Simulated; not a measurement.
# Polarisability and absorbance of two-dimensional MgI2, part 2 of 2

Aim: how much light one layer of MgI2 absorbs, and at which energies.

DFT, PBE, plane-wave PAW, default files, scalar-relativistic, independent-particle optical response without local fields.

So far. Step 3 (Ground state and bands): There is a gap, 3.65 eV on the path, so no carriers' term is needed.

**4. Spectrum**

The spectrum is a sum over vertical transitions between filled and empty bands at the fixed density, so many empty bands are needed.

This step: DFT, PBE, plane-wave PAW, default files, scalar-relativistic, independent-particle optical response without local fields.

input.yaml reads:

```yaml
crystal:
  lattice:
    - [4.2000923368, 0.0, 0.0]
    - [-2.1000461684, 3.6373866619, 0.0]
    - [0.0, 0.0, 18.35]
  atoms:
    - { symbol: I, position: [0.0, 0.0, 0.5913148473] }
    - { symbol: I, position: [0.6666666667, 0.3333333333, 0.4086851527] }
    - { symbol: Mg, position: [0.3333333333, 0.6666666667, 0.5] }
kpoints:
  mp_grid: { grid: [7, 7, 1] }
scf:
  occupations: { method: fixed }
hamiltonian:
  xc: pbe
  pseudopotentials: { kind: paw }
output:
  optics:
    e_range: [0, 12]
    de: 0.05
    sigma: 0.05
    nscf_kmesh: { grid: [15, 15, 1] }
    bands: { spectra_wanted_up_to: 12 }
```

Started as:

```bash
> dft run input.yaml --threads 4 --pin off --max-ram 8192MiB --backend cpu --events-out ev --progress --plain --runs-dir out
```

Numbers of over 12 decimals in the logs are rounded to 6 here.

Log:

```text
[...]
Crystal: 3 atoms, lattice volume = 280.340 Å³
Basis set: ecut = 420 eV, 5407 PW (Γ)
Bands: 27, of which v1, the nominal top of the filled ones, is band 22 counted from 1 (21 counted from 0)
Symmetry: 12 space group operations
[...]
k-points: 8 of 49
[...]
SCF iter   1: F=—  HF=-16952.814925 eV  |F-HF|=—  |Δ(HF+E_count)|=         —  Δρ=5.76e-4  dr2=1.76e-3  ethr=1.77e-3  ⟨swp⟩=6.4  Hψ=907  notcnv=0  defer=22
[...]
SCF iter   9: F=-16952.815384 eV  HF=-16952.815384 eV  |F-HF|=3.64e-12  |Δ(HF+E_count)|=  1.09e-11  Δρ=3.60e-8  dr2=3.62e-12  ethr=1.00e-12  ⟨swp⟩=15.0  Hψ=1396  notcnv=0
SCF 1 converged in 9 iterations: F = -16952.815384 eV  dr2 = 3.62e-12
[...]
output.optics: what the bands over the 58 summed would add to eps1, eps2 and the energy-loss function is held between a lower and an upper bound (9 Lanczos steps). eps1, eps2 and their loss function (loss_summed_bands) are given on every row as the summed bands alone make them. Along an axis, on a row where the two bounds hold the loss function to about 1 % of the greater of itself and 0.5 % of |1/eps|, its cell (loss_completed) is given, with the completed eps1 and eps2 that it is formed of (a cell that is left empty reads nan in the table and null in the record). The two bounds hold it so along every axis on all 241 rows up to 12.000 eV. [rest of the remark cut]
SCF converged after 9 iterations
Free energy (F): -16952.815384 eV
[...]
Internal energy: -16952.815384 eV  (E = F + TS)
E sigma→0 (E₀):  -16952.815384 eV
Fermi energy:    -2.351766 eV
[...]
--- Band table (eV; the first three rows and the last of 8) ---
  k-point 0: bands = [... 18 lower, -2.6197, -2.6197, -2.3518, -2.3518, 1.6439, 2.5588, 3.7098, 3.7878, ... 1 higher]
  k-point 1: bands = [... 18 lower, -2.9399, -2.8380, -2.7982, -2.4025, 2.1957, 3.1251, 3.6636, 3.8493, ... 1 higher]
  k-point 2: bands = [... 18 lower, -3.6703, -3.2017, -2.8292, -2.5859, 1.9584, 3.1949, 3.8078, 4.4798, ... 1 higher]
  k-point 7: bands = [... 18 lower, -4.4992, -3.9551, -3.1863, -2.9075, 2.1029, 3.9289, 4.3760, 5.2471, ... 1 higher]
```

It took 28 s on 4 threads of Arm Neoverse V2, shared host; peak memory 1.1 GiB.

Numbers from this step:

* static polarisability along x: 2.118 Å
* onset (0.5 % absorbance, or the direct gap if higher): 3.996 eV
* strongest absorbance peak: 7.306 eV
* peak absorbance: 22.81 %
* least direct gap on the mesh: 3.996 eV
* bands summed: 58
* spectra valid up to: 16.55 eV
* program's estimate of the k-sum error in Im epsilon: 0.17 %
* electrons in the f-sum: 17.58

The absorbance of the free sheet, E ∥ x or y has structure finer than the step of the table below, so its rows give means over 0.5 eV, whole bins alone (the curve runs from 0 to 12 eV). Peaks (eV: height): 5.30: 17.9, 5.90: 21.2, 6.45: 17.7, 7.30: 22.8, 8.00: 18.2.

Table of absorbance of the free sheet, E ∥ x or y by photon energy; means over each step:

```
photon energy (eV)  absorbance of the free sheet, E ∥ x or y (%)
               3.5                                             0
               4.0                                          1.38
               4.5                                          3.17
               5.0                                          12.1
               5.5                                          11.6
               6.0                                          16.4
               6.5                                          15.7
               7.0                                          17.6
               7.5                                          16.9
               8.0                                          15.9
               8.5                                          11.5
               9.0                                          7.37
               9.5                                          6.28
              10.0                                          6.97
              10.5                                          6.59
              11.0                                          5.46
              11.5                                          4.13
```

The Im polarisability per area, E ∥ x or y has structure finer than the step of the table below, so its rows give means over 0.25 eV, whole bins alone (the curve runs from 0 to 12 eV). Peaks (eV: height): 5.250: 6.56, 5.900: 7.31, 6.450: 5.28, 7.300: 6.50, 7.900: 4.46.

Im polarisability per area, E ∥ x or y against photon energy; means over each step:

```
photon energy (eV)  Im polarisability per area, E ∥ x or y (Å)
              3.75                                      2.0e-4
              4.00                                       0.574
              4.25                                        1.02
              4.50                                        1.10
              4.75                                        2.33
              5.00                                        4.36
              5.25                                        5.60
              5.50                                        3.14
              5.75                                        4.32
              6.00                                        5.86
              6.25                                        4.07
              6.50                                        4.79
              6.75                                        4.35
              7.00                                        4.72
              7.25                                        5.99
              7.50                                        4.04
              7.75                                        3.51
              8.00                                        4.09
              8.25                                        3.09
              8.50                                        2.38
              8.75                                        1.84
              9.00                                        1.39
              9.25                                        1.06
              9.50                                        1.09
              9.75                                        1.17
             10.00                                        1.16
             10.25                                        1.16
             10.50                                        1.03
             10.75                                        1.08
             11.00                                       0.786
             11.25                                       0.688
             11.50                                       0.585
             11.75                                       0.504
```

Re polarisability per area, E ∥ x or y against photon energy:

photon energy (eV), Re polarisability per area, E ∥ x or y (Å) and a bar from the least value:
```
      0.0       2.12 ###################
      0.5       2.13 ###################
      1.0       2.17 ###################
      1.5       2.24 ###################
      2.0       2.36 ####################
      2.5       2.53 ####################
      3.0       2.79 #####################
      3.5       3.23 #######################
      4.0       4.73 ##############################
      4.5       4.57 #############################
      5.0       4.83 ##############################
      5.5       2.20 ###################
      6.0       0.68 #############
      6.5       0.50 ############
      7.0       0.84 #############
      7.5      -2.09 #
      8.0      -1.95 ##
      8.5      -2.32 
      9.0      -2.17 #
      9.5      -1.26 ####
     10.0      -0.95 ######
     10.5      -1.09 #####
     11.0      -1.39 ####
     11.5      -1.21 #####
     12.0      -0.97 ######
```

**5. Static response with local fields**

A static field by perturbation theory: the induced potential is included, and the Born charges come with it.

This step: DFT, PBE, plane-wave PAW, default files, scalar-relativistic, static field response by perturbation theory with local fields.

input.yaml, the sections that differ from step 4:

```yaml
crystal:
  lattice:
    - [4.2000923368, 0.0, 0.0]
    - [-2.1000461684, 3.6373866619, 0.0]
    - [0.0, 0.0, 18.35]
  atoms:
    - { symbol: I, position: [0.0, 0.0, 0.5913148473] }
    - { symbol: I, position: [0.6666666667, 0.3333333333, 0.4086851527] }
    - { symbol: Mg, position: [0.3333333333, 0.6666666667, 0.5] }
  periodic: [true, true, false]
dielectric: {}
# kpoints, scf, hamiltonian: as in step 4
# output: removed
```

Log:

```text
[...]
Warning: crystal.symmetry: narrowed to the stabiliser of the run's FFT grids — unitary ops 12 → 6. A dielectric: run reduces its k-points by its symmetry operations and, unless it solves one direction alone, fills in the field directions that it does not solve by them, which is exact only for operations that map its FFT grids onto themselves: under any other, a row that it fills in would bear another direction's share of the grids' error, or an atom's Born charges a like atom's. Excluded: 6 operations. The run can therefore solve more perturbations, solve them on more k-points, or both, and cost more. [rest of the remark cut]
[...]
Crystal: 3 atoms, lattice volume = 465.998 Å³
Basis set: ecut = 420 eV, 8975 PW (Γ), exchange–correlation on 60×60×432 points (8 copies of the dense FFT grid, shifted against one another)
Bands: 27, of which v1, the nominal top of the filled ones, is band 22 counted from 1 (21 counted from 0)
Symmetry: 12 space group operations
k-points: 16 of 49 (irreducible under 2 space group operations, time reversal used)
[...]
SCF iter   1: F=—  HF=-16952.816736 eV  |F-HF|=—  |Δ(HF+E_count)|=         —  Δρ=4.56e-4  dr2=2.24e-3  ethr=1.77e-3  ⟨swp⟩=9.3  Hψ=2470  notcnv=0  defer=44
[...]
SCF iter   8: F=-16952.815370 eV  HF=-16952.815370 eV  |F-HF|=7.20e-10  |Δ(HF+E_count)|=   4.69e-9  Δρ=5.15e-8  dr2=1.37e-11  ethr=1.00e-12  ⟨swp⟩=24.8  Hψ=3189  notcnv=0
SCF 1 converged in 8 iterations: F = -16952.815370 eV  dr2 = 1.37e-11
[...]
DFPT response loops at Γ: preconditioner auto → none (the input reference at scf.mixing.eps_inf says where Resta's filter doesn't serve); β = 0.50; Broyden in place of MSR1
── the response to a field inside a basis, on 8×8×1 k-points: an SCF that follows is theirs, and a resumed run solves both again ──
Bands: 23, of which v1, the nominal top of the filled ones, is band 22 counted from 1 (21 counted from 0)
k-points: 20 of 64 (irreducible under 2 space group operations, time reversal used)
[...]
Eigensolver: Dense (20 Hₖ)
SCF iter   1: F=—  HF=-16952.808355 eV  |F-HF|=—  |Δ(HF+E_count)|=         —  Δρ=2.82e-5  dr2=1.14e-6  ethr=1.00e-1
[...]
SCF iter   3: F=-16952.808359 eV  HF=-16952.808359 eV  |F-HF|=2.99e-8  |Δ(HF+E_count)|=   1.07e-6  Δρ=1.99e-6  dr2=5.36e-8  ethr=6.89e-10
SCF 1 converged in 3 iterations: F = -16952.808359 eV  dr2 = 5.36e-8
[...]
SCF converged after 8 iterations
Free energy (F): -16952.815370 eV
[...]
Internal energy: -16952.815370 eV  (E = F + TS)
E sigma→0 (E₀):  -16952.815370 eV
Fermi energy:    -6.459071 eV
[...]
--- Band table (eV; the first three rows and the last of 16) ---
  k-point 0: bands = [... 18 lower, -6.7270, -6.7270, -6.4591, -6.4591, -2.4633, -1.5487 (-1.5487°), -0.3934 (-0.3987°), -0.3343, ... 1 higher]
  k-point 1: bands = [... 18 lower, -7.0472, -6.9453, -6.9055, -6.5098, -1.9114, -0.9816 (-0.9816°), -0.4285 (-0.4291°), -0.3019, ... 1 higher]
  k-point 2: bands = [... 18 lower, -7.7776, -7.3090, -6.9365, -6.6932, -2.1489, -0.9123 (-0.9123°), -0.3021 (-0.3020°), 0.4043, ... 1 higher]
  k-point 15: bands = [... 18 lower, -8.0688, -7.6042, -7.1919, -6.8806, -2.0825, -0.4871, -0.0219 (-0.0219°), 0.2597, ... 1 higher]
  ° read free of the cell's end (the report's vacuum.weakly_bound_levels)
--- Dielectric response (ions clamped): 3 representative field directions + reference, inside a basis on a mesh of 64 k-points (Σ response iterations 18) ---
  ε∞ (high-frequency dielectric tensor):
        1.761164     0.000000     0.000000
        0.000000     1.761164     0.000000
        0.000000     0.000000     1.170184
  α∞ (the layer's polarisability for a field applied outside it; Å, Gaussian; ε∞ is over the cell's 30.503 Å):
        1.847583     0.000000     0.000000
        0.000000     1.847583     0.000000
        0.000000     0.000000     0.413089
  Born effective charges Z* (e; rows j = field, columns β = displacement):
    site 0:
        -1.26242    0.00000   -0.00000
        -0.00000   -1.26242    0.00000
        -0.00000    0.00000   -0.20637
    site 1:
        -1.26242    0.00000   -0.00000
         0.00000   -1.26242    0.00000
        -0.00000    0.00000   -0.20637
    site 2:
         2.52485   -0.00000    0.00000
        -0.00000    2.52485   -0.00000
         0.00000   -0.00000    0.41274
  Z* charge neutrality: 2.859e-3 e pre-enforcement
  solved inside a basis spanned on kpoints, on 8×8×1 k-points, its susceptibility summed on 12×12×1: ε∞ is read to err by 3.6e-3, Z* by 1.9e-2 e (field_mesh: kpoints solves on kpoints); Z* is corrected for what the basis lacks
```

The job ended after 45 s (4 threads; peak memory 1.6 GiB).

Numbers from this step:

| Quantity | Value |
| --- | --- |
| static polarisability along x | 1.848 Å |

Polarisability per area with local fields (Å):

```
1.85 0.00 0.00
0.00 1.85 0.00
0.00 0.00 0.41
```

Diagonal elements. Born, by row:

```
atom  Z*xx (e)  Z*yy (e)  Z*zz (e)
  I1    -1.262    -1.262    -0.206
  I2    -1.262    -1.262    -0.206
 Mg3     2.525     2.525     0.413
```

The principal values of the polarisability per area with local fields are 0.41, 1.85 and 1.85 Å.

**6. What came out**

```json
{
  "gap on the path": "3.65 eV",
  "least direct gap on the path": "4.00 eV",
  "static polarisability along x": "2.12 Å",
  "onset (0.5 % absorbance, or the direct gap if higher)": "4.00 eV",
  "strongest absorbance peak": "7.31 eV",
  "peak absorbance": "22.8 %",
  "static polarisability along x (static response with local fields)": "1.85 Å"
}
```

**Reading.** At this level (PBE, independent particles) the MgI2 sheet has a static in-plane polarisability of 2.12 Å (1.85 Å with local fields) and absorbs 0.0 % of green light at normal incidence. The gap is indirect (3.65 eV), so absorption without phonons can begin only at the direct gap of 4.00 eV. In the base run the highest peak of the absorbance is 22.8 % of normally incident light, at 7.31 eV (E ∥ x, up to 12 eV). With local fields and the functional's kernel the static response is 1.85 against 2.12 for independent particles (-13 %). In the base spectrum excitons and phonon-assisted transitions are missing, and so are local fields; PBE gaps are as a rule too small, which pulls the onset down and the polarisability up. In the base run ε includes the program's bounded estimate of what the bands above those summed add. Spin-orbit coupling is left out although heavy atoms are present. In the base run the cell is 18.4 Å high, and the in-plane polarisability is (ε − 1) times that height over 4π; a run in another cell uses its own height.

[Logs are printed without paths, hosts, clocks, repeated set-up lines and the standing remarks that a program may print on its own settings, such as how far it seeks lower states.]

[Hosts, paths, dates, database ids (printed as entryN), source tags and the programs' standing remarks are cut or masked in the printed files.]
